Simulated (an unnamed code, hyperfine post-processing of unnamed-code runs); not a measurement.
# K2NiF4: working out a paramagnetic 39K shift

A spin-polarised calculation (DFT, PBEsol+U, plane-wave PAW, default files (PAW set soft_2), collinear spin, scalar-relativistic; the unnamed code) with all Ni moments parallel (S = 1 each) puts a spin density ρ↑ − ρ↓ of 0.01367 e/Å³, counted along the moments, at one K nucleus (5 Ni through links of 88 to 90° (12) and 180° (1)). Take g = 2, spin-only moments and Θ = 0 K (a pure Curie law); γ/2π of 39K is 1.9893 MHz/T.

**Task.** Find the contact field, the hyperfine constant and the contact shift at 298 K and 270 K, supposing that the crystal is a paramagnet with these local moments at both.

1. A spin density ρ_s carries a moment density μB ρ_s, and the contact field is B_c = (2μ₀/3) μB ρ_s. For 1 e/Å³ that is 7.769 T, so B_c = 0.1062 T.

2. With H = A S·I summed over the ions, A = γB_c/(2πS) = 1.9893 × 0.1062 / 1 = 0.211 MHz.

3. In a field B0 the paramagnet reaches only a fraction of saturation, M/M_sat = g μB (S + 1) B0 / [3 k_B (T − Θ)]. At 298 K this is 3.0054e-03 per tesla, or 2.83 % at 9.4 T.

4. The shift is that fraction of B_c over B0, so B0 drops out: δ = 0.1062 × 3.0054e-03 × 10⁶ = 319 ppm at 298 K.

5. At 270 K it scales by (298 − Θ)/(270 − Θ) = 1.104, to 352 ppm.

6. The sign says that the spin at the nucleus is parallel to the Ni moments, as where half-filled orbitals delocalise onto the site. Over this level and the 2 others of the session's ladder with the same moment and an open gap (any hybrids aside), the field runs from 0.0825 to 0.111 T. Spin flips in this cell gave a rough Θ of -234 K, not relied on, which would scale the first shift by 0.56. The flip reverses only 2 of the 4 nearest couplings; if all are alike and farther ones are small, Θ would be near -468 K, and at 298 K every shift would be 0.39 times the value at Θ = 0. Orbital and pseudocontact parts are not included.

Measured cost: 46 s on 4 threads of Arm Neoverse V1, shared host (unnamed code, SCF and fields at the nuclei, PBEsol+U, spin-polarised, K2NiF4, 14 atoms, k-mesh 3×6×6, cutoff 420 eV).

[Hosts, paths, dates, database ids (printed as entryN), source tags and the programs' standing remarks are cut or masked in the printed files.]
